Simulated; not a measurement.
## V_N-Pt_Ga (+1) in a 54-atom cell of GaN (F-43m)

Wanted: the geometry of V_N-Pt_Ga at charge +1 in GaN (F-43m), and the states that it brings. We take a cell of 54 host atoms with 1 site emptied and Pt put on another atom's site.

Main program and level: unnamed code; plane-wave PAW DFT, r2SCAN; relaxation and single points of a defect supercell at fixed charge in a uniform background.

## 1. The starting structure

The cell holds 53 atoms: 26 Ga, 26 N and 1 Pt. Cell: a = 9.542 Å, b = 9.542 Å, c = 9.542 Å, α = 60.0°, β = 60.0°, γ = 60.0°. It derives from GaN (space group F-43m). Nearest the centre at fractional (0.375, 0.375, 0.542): Pt28 at 0.97 Å, N24 at 2.45 Å, Ga44 at 2.45 Å, Ga32 at 2.45 Å, Ga27 at 2.45 Å, N12 at 2.45 Å, N29 at 2.45 Å, Ga46 at 3.33 Å. The cell carries charge +1.

Structure file:

```xyz
53
Lattice="0.0000 6.7473 6.7473 6.7473 0.0000 6.7473 6.7473 6.7473 0.0000" Properties=species:S:1:pos:R:3 pbc="T T T"
Ga    0.0000    0.0000    0.0000
N     1.1245    1.1245    1.1245
Ga    2.2491    2.2491    0.0000
N     3.3736    3.3736    1.1245
Ga    4.4982    4.4982    0.0000
N     5.6227    5.6227    1.1245
Ga    2.2491    0.0000    2.2491
N     3.3736    1.1245    3.3736
Ga    4.4982    2.2491    2.2491
N     5.6227    3.3736    3.3736
Ga    6.7473    4.4982    2.2491
N     7.8718    5.6227    3.3736
Ga    4.4982    0.0000    4.4982
N     5.6227    1.1245    5.6227
Ga    6.7473    2.2491    4.4982
N     7.8718    3.3736    5.6227
Ga    8.9964    4.4982    4.4982
N    10.1209    5.6227    5.6227
Ga    0.0000    2.2491    2.2491
N     1.1245    3.3736    3.3736
Ga    2.2491    4.4982    2.2491
N     3.3736    5.6227    3.3736
Ga    4.4982    6.7473    2.2491
N     5.6227    7.8718    3.3736
Ga    2.2491    2.2491    4.4982
N     3.3736    3.3736    5.6227
Ga    4.4982    4.4982    4.4982
Pt    6.7473    6.7473    4.4982
N     7.8718    7.8718    5.6227
Ga    4.4982    2.2491    6.7473
N     5.6227    3.3736    7.8718
Ga    6.7473    4.4982    6.7473
N     7.8718    5.6227    7.8718
Ga    8.9964    6.7473    6.7473
N    10.1209    7.8718    7.8718
Ga    0.0000    4.4982    4.4982
N     1.1245    5.6227    5.6227
Ga    2.2491    6.7473    4.4982
N     3.3736    7.8718    5.6227
Ga    4.4982    8.9964    4.4982
N     5.6227   10.1209    5.6227
Ga    2.2491    4.4982    6.7473
N     3.3736    5.6227    7.8718
Ga    4.4982    6.7473    6.7473
N     5.6227    7.8718    7.8718
Ga    6.7473    8.9964    6.7473
N     7.8718   10.1209    7.8718
Ga    4.4982    4.4982    8.9964
N     5.6227    5.6227   10.1209
Ga    6.7473    6.7473    8.9964
N     7.8718    7.8718   10.1209
Ga    8.9964    8.9964    8.9964
N    10.1209   10.1209   10.1209
```

Screening for the image-charge correction: ε∞ = 6.00, ε0 = 10.56, computed on the host (DFPT, PBEsol, on the r2SCAN cell), and a cell off the functional's own equilibrium shifts the ionic part.

The cell's shortest repeat is 9.5 Å.

The run is spin-polarised, with the moment locked to 1 μB.

## 2. Relaxation, r2SCAN

Each atom starts 0.05 Å or so off its site in a random direction: a symmetric start keeps its symmetry, and would miss off-centre moves and Jahn–Teller distortions. Forces are taken on a 2×2×2 shifted mesh. The cell holds 1 electron fewer than the neutral one, with a uniform background that keeps it neutral on the whole. The electron count is odd, so at least one spin is unpaired; this run locks the moment at 1 μB.

qp1_M1.relax/input.yaml reads:

```yaml
crystal:
  lattice:
    - [0.0, 6.74729083, 6.74729083]
    - [6.74729083, 0.0, 6.74729083]
    - [6.74729083, 6.74729083, 0.0]
  atoms:
    - { symbol: Ga, position: [0.0, 0.0, 0.0] }
    - { symbol: "N", position: [0.08333333, 0.08333333, 0.08333333] }
    - { symbol: Ga, position: [0.0, 0.0, 0.33333333] }
    - { symbol: "N", position: [0.08333333, 0.08333333, 0.41666667] }
    - { symbol: Ga, position: [0.0, 0.0, 0.66666667] }
    - { symbol: "N", position: [0.08333333, 0.08333333, 0.75] }
    - { symbol: Ga, position: [0.0, 0.33333333, 0.0] }
    - { symbol: "N", position: [0.08333333, 0.41666667, 0.08333333] }
    - { symbol: Ga, position: [0.0, 0.33333333, 0.33333333] }
    - { symbol: "N", position: [0.08333333, 0.41666667, 0.41666667] }
    - { symbol: Ga, position: [0.0, 0.33333333, 0.66666667] }
    - { symbol: "N", position: [0.08333333, 0.41666667, 0.75] }
    - { symbol: Ga, position: [0.0, 0.66666667, 0.0] }
    - { symbol: "N", position: [0.08333333, 0.75, 0.08333333] }
    - { symbol: Ga, position: [0.0, 0.66666667, 0.33333333] }
    - { symbol: "N", position: [0.08333333, 0.75, 0.41666667] }
    - { symbol: Ga, position: [0.0, 0.66666667, 0.66666667] }
    - { symbol: "N", position: [0.08333333, 0.75, 0.75] }
    - { symbol: Ga, position: [0.33333333, 0.0, 0.0] }
    - { symbol: "N", position: [0.41666667, 0.08333333, 0.08333333] }
    - { symbol: Ga, position: [0.33333333, 0.0, 0.33333333] }
    - { symbol: "N", position: [0.41666667, 0.08333333, 0.41666667] }
    - { symbol: Ga, position: [0.33333333, 0.0, 0.66666667] }
    - { symbol: "N", position: [0.41666667, 0.08333333, 0.75] }
    - { symbol: Ga, position: [0.33333333, 0.33333333, 0.0] }
    - { symbol: "N", position: [0.41666667, 0.41666667, 0.08333333] }
    - { symbol: Ga, position: [0.33333333, 0.33333333, 0.33333333] }
    - { symbol: Pt, position: [0.33333333, 0.33333333, 0.66666667] }
    - { symbol: "N", position: [0.41666667, 0.41666667, 0.75] }
    - { symbol: Ga, position: [0.33333333, 0.66666667, 0.0] }
    - { symbol: "N", position: [0.41666667, 0.75, 0.08333333] }
    - { symbol: Ga, position: [0.33333333, 0.66666667, 0.33333333] }
    - { symbol: "N", position: [0.41666667, 0.75, 0.41666667] }
    - { symbol: Ga, position: [0.33333333, 0.66666667, 0.66666667] }
    - { symbol: "N", position: [0.41666667, 0.75, 0.75] }
    - { symbol: Ga, position: [0.66666667, 0.0, 0.0] }
    - { symbol: "N", position: [0.75, 0.08333333, 0.08333333] }
    - { symbol: Ga, position: [0.66666667, 0.0, 0.33333333] }
    - { symbol: "N", position: [0.75, 0.08333333, 0.41666667] }
    - { symbol: Ga, position: [0.66666667, 0.0, 0.66666667] }
    - { symbol: "N", position: [0.75, 0.08333333, 0.75] }
    - { symbol: Ga, position: [0.66666667, 0.33333333, 0.0] }
    - { symbol: "N", position: [0.75, 0.41666667, 0.08333333] }
    - { symbol: Ga, position: [0.66666667, 0.33333333, 0.33333333] }
    - { symbol: "N", position: [0.75, 0.41666667, 0.41666667] }
    - { symbol: Ga, position: [0.66666667, 0.33333333, 0.66666667] }
    - { symbol: "N", position: [0.75, 0.41666667, 0.75] }
    - { symbol: Ga, position: [0.66666667, 0.66666667, 0.0] }
    - { symbol: "N", position: [0.75, 0.75, 0.08333333] }
    - { symbol: Ga, position: [0.66666667, 0.66666667, 0.33333333] }
    - { symbol: "N", position: [0.75, 0.75, 0.41666667] }
    - { symbol: Ga, position: [0.66666667, 0.66666667, 0.66666667] }
    - { symbol: "N", position: [0.75, 0.75, 0.75] }
  host:
    repeats: [3, 3, 3]
    atoms:
      - { symbol: Ga, position: [0.0, 0.0, 0.0] }
      - { symbol: "N", position: [0.25, 0.25, 0.25] }
total_charge: 1
basis:
  ecutwfc: 500
  xc_grid: 2
hamiltonian:
  xc: r2scan
  pseudopotentials: { kind: paw, paw: { folder: soft_1 } }
kpoints:
  mp_grid: { grid: [2, 2, 2], shift: [0.5, 0.5, 0.5] }
magnetization:
  spin_polarized: true
  initial_magnetization: 1
  spin_locking: { lock_magnetization: hard }
scf:
  occupations: { method: fixed }
  max_iter: 80
output:
  forces: true
  charged_corrections:
    epsilon: 6.0
    static_epsilon: 10.56
    defect_position: [0.375, 0.375, 0.541667]
relax:
  f_tol: 0.02
  max_steps: 80
  random_displacement: { amplitude: 0.05, seed: 9721 }
checkpoint:
  write: "../qp1_M1.relax.run"
  compress: false
  write_wavefunctions: true
  write_every: 100000
```

Command:

```sh
$ dft run input.yaml --threads 4 --pin off --max-ram 15073MiB --backend cpu --events-out ev --progress --plain --runs-dir out
```

Numbers of over 12 decimals in the logs are rounded to 6 here.

What it wrote:

```text
[... repeated set-up lines and file paths are left out, and long positions are rounded to six places ...]
Warning: This run holds its total moment fixed (magnetization.spin_locking.lock_magnetization: hard) and mixes its density by anderson or broyden (scf.mixing.algorithm, typed or taken by auto). [...]
Engine: dft, aarch64-unknown-linux-gnu
Pseudopotentials: kind: paw
Pseudopotential: Ga, paw, valence charge 13, recommended cutoff 500 eV (meta_gga), soft_1/Ga.paw
Pseudopotential: N, paw, valence charge 5, recommended cutoff 500 eV (meta_gga), soft_1/N.paw
Pseudopotential: Pt, paw, valence charge 18, recommended cutoff 500 eV (meta_gga), soft_1/Pt.paw
Functional definition: r2SCAN
  parameter k0 = 0.174
  parameter k1 = 0.065
  parameter a1 = 4.9479
  exchange = r2scan_x(k0 = k0, k1 = k1, a1 = a1)
  correlation = r2scan_c
Crystal: 53 atoms, lattice volume = 614.353 Å³
Basis set: ecut = 500 eV, 15593 PW (Γ), exchange–correlation on 144×144×144 points (8 copies of the dense FFT grid, shifted against one another)
Bands: 296, of which v1, the nominal top of the filled ones, is band 243 counted from 1 (242 counted from 0)
Symmetry: 1 space group operations
k-points: 4 of 8 (time reversal used)
Non-local potential: Ga, projectors of the file, l = 0: 2, l = 1: 2, l = 2: 3, l = 3: 1
Non-local potential: N, projectors of the file, l = 0: 2, l = 1: 2, l = 2: 1
Non-local potential: Pt, projectors of the file, l = 0: 3, l = 1: 2, l = 2: 2, l = 3: 1
PAW form: soft (Blöchl's): semilocal exchange-correlation on the pseudo side does not see the compensation charge
PAW frozen core: Ga, regenerated for the run's functional (the file was generated under x = pbe(κ = 0.804, μ = 0.219515), c = pbe(β = 0.066725))
PAW frozen core: N, regenerated for the run's functional (the file was generated under x = pbe(κ = 0.804, μ = 0.219515), c = pbe(β = 0.066725))
PAW frozen core: Pt, regenerated for the run's functional (the file was generated under x = pbe(κ = 0.804, μ = 0.219515), c = pbe(β = 0.066725))
PAW one-centre angular grid: Ga, 590 points (default); XC on 160 Gauss nodes
PAW one-centre angular grid: N, 302 points (default); XC on 160 Gauss nodes
PAW one-centre angular grid: Pt, 590 points (default); XC on 160 Gauss nodes
Initial density: superposition of atomic densities (chi_scale 0.1, normalization cell, long waves kept (reshape's long-wave potential 0.25 eV rms))
Starting moments: Σ|m| = 1 μB on 53 of 53 sites
Initial wavefunctions: pseudopotential atomic-orbital guess
Functional: x = r2scan, c = r2scan; τ floored in thin density (d = 2e-4 eV/Å³)
SCF iter   1: F=—  HF=-121151.212720 eV  |F-HF|=—  |Δ(HF+E_count)|=         —  Δρ=7.42e-2 (↑6.97e-2 ↓7.42e-2)  dr2=1.87e2  dr2_τ=3.13e0  dr2_m=6.47e-2  M=1.000 μB ∫|m|=1.013 μB  β_m=1.20  ethr=3.10e-3  ⟨swp⟩=4.2  Hψ=6237  notcnv=0  defer=408
preconditioner: auto → Resta (q_TF=auto, 2.623 Å⁻¹)  ε∞=4.4  [insulator: Δε(μ)=0.071 eV  Ē_g=17.781 eV  n_scr=168 (ndim 8)  ℏωp=32.7 eV  f_vac=0.000  ε∞_Penn≈4.4]
spin=Collinear: Resta preconditioning applied to the charge; magnetization (m = ρ↑ − ρ↓) channel mixes plain (no charge-response kernel on spin).
SCF iter   2: F=—  HF=-121130.219110 eV  |F-HF|=—  |Δ(HF+E_count)|=    2.10e1  Δρ=3.91e-2 (↑3.91e-2 ↓3.87e-2)  dr2=2.51e1  dr2_τ=1.56e0  dr2_m=7.25e-2  M=1.000 μB ∫|m|=1.078 μB  β_m=1.20  ethr=3.10e-3  ⟨swp⟩=3.0  Hψ=4627  notcnv=0  defer=406  κ⁻¹=1.0e0(r=1)
SCF iter   3: F=—  HF=-121128.502225 eV  |F-HF|=—  |Δ(HF+E_count)|=    1.72e0  Δρ=2.69e-2 (↑2.68e-2 ↓2.69e-2)  dr2=1.09e1  dr2_τ=4.32e-2  dr2_m=9.69e-3  M=1.000 μB ∫|m|=1.108 μB  β_m=1.20  ethr=3.10e-3  ⟨swp⟩=2.0  Hψ=2616  notcnv=0  defer=411  κ⁻¹=3.1e-2(r=2)
SCF iter   4: F=—  HF=-121127.656246 eV  |F-HF|=—  |Δ(HF+E_count)|=   8.46e-1  Δρ=1.21e-2 (↑1.21e-2 ↓1.20e-2)  dr2=2.09e0  dr2_τ=1.64e-2  dr2_m=2.90e-3  M=1.000 μB ∫|m|=1.311 μB  β_m=1.20  ethr=2.24e-3  ⟨swp⟩=2.1  Hψ=3038  notcnv=0  defer=411  κ⁻¹=5.2e-3(r=3)
SCF iter   5: F=—  HF=-121127.526330 eV  |F-HF|=—  |Δ(HF+E_count)|=   1.30e-1  Δρ=5.54e-3 (↑5.51e-3 ↓5.54e-3)  dr2=4.89e-1  dr2_τ=5.37e-3  dr2_m=7.10e-4  M=1.000 μB ∫|m|=1.334 μB  β_m=1.20  ethr=4.30e-4  ⟨swp⟩=2.0  Hψ=2002  notcnv=0  defer=412  κ⁻¹=9.5e-4(r=4)
SCF iter   6: F=—  HF=-121127.537507 eV  |F-HF|=—  |Δ(HF+E_count)|=   1.12e-2  Δρ=2.03e-3 (↑1.98e-3 ↓2.03e-3)  dr2=5.68e-2  dr2_τ=5.27e-4  dr2_m=4.68e-4  M=1.000 μB ∫|m|=1.293 μB  β_m=1.20  ethr=1.01e-4  ⟨swp⟩=2.5  Hψ=3926  notcnv=0  defer=412  κ⁻¹=1.0e-4(r=5)
SCF iter   7: F=—  HF=-121127.560641 eV  |F-HF|=—  |Δ(HF+E_count)|=   2.31e-2  Δρ=1.54e-3 (↑1.54e-3 ↓1.48e-3)  dr2=2.42e-2  dr2_τ=1.50e-4  dr2_m=6.01e-5  M=1.000 μB ∫|m|=1.315 μB  β_m=1.20  ethr=1.17e-5  ⟨swp⟩=2.4  Hψ=3052  notcnv=0  defer=412  κ⁻¹=2.8e-5(r=6)
SCF iter   8: F=—  HF=-121127.574153 eV  |F-HF|=—  |Δ(HF+E_count)|=   1.35e-2  Δρ=6.17e-4 (↑5.56e-4 ↓6.17e-4)  dr2=4.57e-3  dr2_τ=3.04e-5  dr2_m=6.42e-5  M=1.000 μB ∫|m|=1.331 μB  β_m=1.20  ethr=4.98e-6  ⟨swp⟩=2.5  Hψ=3934  notcnv=0  defer=412  κ⁻¹=1.0e-5(r=7)
SCF iter   9: F=—  HF=-121127.574794 eV  |F-HF|=—  |Δ(HF+E_count)|=   6.41e-4  Δρ=1.65e-4 (↑1.65e-4 ↓1.46e-4)  dr2=2.48e-4  dr2_τ=4.36e-6  dr2_m=1.40e-5  M=1.000 μB ∫|m|=1.329 μB  β_m=1.20  ethr=9.42e-7  ⟨swp⟩=2.5  Hψ=4308  notcnv=0  defer=412  κ⁻¹=1.6e-6(r=8)
[...]
relax step  12: F+E_penalty+E_count = -121129.57503738 eV  Δ(F+E_penalty+E_count) = -4.842e-6 eV  max|allowed force component| = 9.497e-4 eV/Å  Δτ_max = 0.0004 Å  (5 SCF iters, accepted)
NSCF: frozen V_eff on 4 k-points
the band table was solved once a step of the walk had ended and its energy, with any forces and stress, was formed, with the checks that follow a solve (9228 applications of the Hamiltonian). They found nothing against the state; [...]
iter 1 solved again at ethr=5.15e-12 eV; its pass at ethr=3.10e-3 eV (dr2=2.50e-8 eV) is discarded
SCF iter   1: F=—  HF=-121129.575037 eV  |F-HF|=—  |Δ(HF+E_count)|=         —  Δρ=1.16e-6 (↑1.13e-6 ↓1.16e-6)  dr2=2.50e-8  dr2_τ=1.97e-10  dr2_m=1.66e-10  M=1.000 μB ∫|m|=2.461 μB  β_m=1.20  ethr=5.15e-12  ⟨swp⟩=1.0  Hψ=6592  notcnv=0
SCF iter   2: F=-121129.575037 eV  HF=-121129.575037 eV  |F-HF|=2.23e-9  |Δ(HF+E_count)|=   4.60e-9  Δρ=8.70e-7 (↑8.60e-7 ↓8.70e-7)  dr2=1.48e-8  dr2_τ=1.09e-10  dr2_m=1.21e-11  M=1.000 μB ∫|m|=2.461 μB  ethr=5.15e-12  ⟨swp⟩=3.0  Hψ=4348  notcnv=0
SCF 13 converged in 2 iterations: F = -121129.575037 eV  dr2 = 1.48e-8
NSCF: frozen V_eff on 4 k-points
the band table was solved once a step of the walk had ended and its energy, with any forces and stress, was formed, with the checks that follow a solve (7057 applications of the Hamiltonian). They found nothing against the state; [...]
SCF converged after 2 iterations
Stability not checked: this state was not tested for a lower state beside it, because the mixer in use, unlike msr1, does not test its closes by its own steps (another_mixer; see scf.mixing.algorithm and scf.lower_state_search)
Magnetization: 1.0000 μB (243.0000 up, 242.0000 down)
Absolute magnetization: 2.4950 μB (∫|ρ↑−ρ↓|, with the PAW one-centre terms)
Spin contamination: 0.7879 ħ² per cell (⟨S²⟩ above its minimum at these occupations)
Per-site moments (μB) at R_I (Å): [(4.924500578785689e-6, 0.802583), (0.00042374, 0.799556), (6.96106643973316e-5, 0.800384), [... 50 left out ...]
Free energy (F): -121129.575037 eV
Harris-Foulkes:  -121129.575037 eV  (|F-HF|=2.23e-9)
Internal energy: -121129.575037 eV  (E = F + TS)
E sigma→0 (E₀):  -121129.575037 eV
Fermi energy:    9.832104 (↑ 9.832104, ↓ 9.812351) eV
--- Per-component energies (eV) ---
  E_band       = -715.876024
  E_kinetic    = 6824.408375
  E_local      = -38767.968792  (includes V_loc(G=0)·N_el)
  E_nonlocal   = -1177.199771
  E_hartree    = 24090.607710
  E_xc         = -3217.902964
  E_vxc        = -3920.227403  (∫ρ·V_xc dr)
  E_paw        = -65178.844095  (= ΣΔE_a)
  E_vpaw       = -12073.802007  (= ΣTr[D̂ρ^β])
  E_aug_tail   = 0.001215  (compensation charges beyond the density's cutoff)
  E_vtau       = 217.698427  (kinetic-family band-sum trace: ∫τ·v_τ [+ j·A + Jᵃ·Aᵃ] dr)
  E_ewald      = -43684.696714
  E_core_change = -17.980001  (= ΣΔE_core)
  E_smearing   = -0.000000  (= −TS)
  E_closure    = -0.000000  (closes the sum)
  E_deformation_potential = 18.127609  (in the stress; not in F)
  Σ components = -121129.575037   (vs F -121129.575037, Δ=0.00e0)
--- Forces (eV/Å), atoms counted from 1 ---
  atom   1  Ga    -0.00000264     0.00010857    -0.00000897
  atom   2  N     -0.00007997    -0.00003437     0.00023021
  [... 7 atoms left out ...]
  atom  10  N      0.00019040     0.00038209    -0.00006687
  atom  11  Ga    -0.00055973     0.00054566     0.00080065
  atom  12  N      0.00049616    -0.00057695    -0.00070161
  [... 9 atoms left out ...]
  atom  22  N      0.00025231    -0.00006198     0.00008342
  [... 1 atom left out ...]
  atom  24  N     -0.00000820    -0.00004223    -0.00014764
  [... 2 atoms left out ...]
  atom  27  Ga    -0.00010823    -0.00037351    -0.00017954
  atom  28  Pt    -0.00007522     0.00095112     0.00023163
  atom  29  N      0.00002379     0.00003328    -0.00017965
  [... 2 atoms left out ...]
  atom  32  Ga     0.00005862    -0.00016908    -0.00006518
  [... 11 atoms left out ...]
  atom  44  Ga     0.00057885    -0.00041598    -0.00058130
  [... 9 atoms left out ...]
  max |Σ_I F_I| component: 7.00e-4 eV/Å
--- Charged-cell corrections in eV (Makov–Payne, q = +1.000 e, ε = 10.560) ---
  F (periodic)     = -121129.575037  (uncorrected; the corrections below are reported, never added to it)
  E_corr1          = +0.231646  (monopole, q²α_M/2εL)
  F Makov-Payne    = -121129.343391  (F + E_corr1; no measured alignment; for a localised charge, not one spread in a band: unchecked)
  no potential alignment in this run, which stands beside a crystal: run the host's input off dft write-host-input, and read the two finished runs by dft place-levels (neither reads a slab, a wire or a sheet, whose cell leaves a vacuum)
--- Band table (eV; the first three rows and the last of 8) ---
  k-point 0 ↑: bands = ["-90.5076", "-44.1283", "-44.0587", "-43.9508", [... 288 left out ...] "18.8308", "18.9217", "19.0961", "19.3981"]
  k-point 1 ↑: bands = ["-90.5076", "-44.1283", "-44.0587", "-43.9508", [... 288 left out ...] "18.6400", "18.7138", "18.8174", "19.2673"]
  [... further k-points left out ...]
--- Relaxed structure (12 steps of the walk, 12 accepted, 0 SCFs on fresh bases) ---
  F+E_penalty+E_count = -121129.57503738 eV   max|allowed force component| = 9.497e-4 eV/Å
  atoms:
    - { symbol: Ga, position: [-0.000276, 0.000380, -0.000459] }
    - { symbol: N, position: [0.083922, 0.084604, 0.081457] }
    [... 7 atoms left out ...]
    - { symbol: N, position: [0.080363, 0.418263, 0.417167] }
    - { symbol: Ga, position: [-0.001316, 0.332592, 0.667425] }
    - { symbol: N, position: [0.081166, 0.420211, 0.745970] }
    [... 9 atoms left out ...]
    - { symbol: N, position: [0.417487, 0.081453, 0.417412] }
    [... 1 atom left out ...]
    - { symbol: N, position: [0.419816, 0.082324, 0.746293] }
    [... 2 atoms left out ...]
    - { symbol: Ga, position: [0.327279, 0.328732, 0.338859] }
    - { symbol: Pt, position: [0.356902, 0.353401, 0.600132] }
    - { symbol: N, position: [0.419848, 0.419231, 0.746481] }
    [... 2 atoms left out ...]
    - { symbol: Ga, position: [0.327555, 0.673037, 0.338822] }
    [... 11 atoms left out ...]
    - { symbol: Ga, position: [0.672727, 0.328343, 0.338921] }
    [... 9 atoms left out ...]
```

Wall time 26 min (4 threads of Arm Neoverse V2, shared host); peak memory 6.1 GiB.

Relaxation path:

| step | energy less that of the first step (eV) | largest force component (eV/Å) |
| --- | --- | --- |
| 1 | 0.0000 | 2.0370 |
| 2 | -1.2533 | 0.8816 |
| 3 | -1.5741 | 0.3598 |
| 4 | -1.6538 | 0.5078 |
| 5 | -1.8064 | 0.6623 |
| 6 | -1.9655 | 0.2459 |
| 7 | -1.9956 | 0.1138 |
| 8 | -1.9989 | 0.0589 |
| 9 | -1.9996 | 0.0095 |
| 10 | -1.9996 | 0.0095 |
| 11 | -1.9996 | 0.0035 |
| 12 | -1.9996 | 0.0009 |

The atoms that moved most (Å, from the sites as typed, ahead of the random displacement, the mean shift of all atoms taken out):

| atom | dx | dy | dz | length |
| --- | --- | --- | --- | --- |
| Pt28 | -0.315 | -0.288 | 0.288 | 0.515 |
| Ga44 | 0.003 | 0.081 | 0.000 | 0.081 |
| Ga27 | 0.005 | -0.002 | -0.079 | 0.079 |
| Ga32 | 0.079 | 0.000 | -0.003 | 0.079 |
| N43 | 0.031 | 0.025 | -0.030 | 0.050 |
| N26 | 0.030 | 0.029 | -0.025 | 0.049 |
| N31 | 0.025 | 0.028 | -0.028 | 0.047 |
| N12 | -0.005 | -0.040 | 0.003 | 0.040 |

The largest force component ends at 0.0009 eV/Å, within the tolerance of 0.02 eV/Å. The energy fell by 2.00 eV, counted from the randomly displaced start.

The atoms nearest to the centre after the run:

| atom | distance (Å) |
| --- | --- |
| Pt28 | 0.456 |
| N24 | 2.446 |
| N12 | 2.452 |
| N29 | 2.454 |
| Ga27 | 2.467 |
| Ga44 | 2.472 |
| Ga32 | 2.475 |
| N22 | 3.335 |
| Ga23 | 3.337 |
| N39 | 3.339 |
| Ga11 | 3.340 |
| Ga17 | 3.342 |
| Ga40 | 3.342 |
| N10 | 3.343 |
| Ga34 | 3.343 |
| Ga46 | 3.346 |

(Continued in part 2 of 2.)

[Logs are printed without paths, hosts, clocks, repeated set-up lines and the standing remarks that a program may print on its own settings, such as how far it seeks lower states.]

[Hosts, paths, dates, database ids (printed as entryN), source tags and the programs' standing remarks are cut or masked in the printed files.]

[A defect's name tells the site on which it was built; relaxed atoms can leave that site.]

[For some hosts the program warned that the k-mesh of the response run may be too coarse for force constants and the static dielectric constant; such warnings are not shown here.]
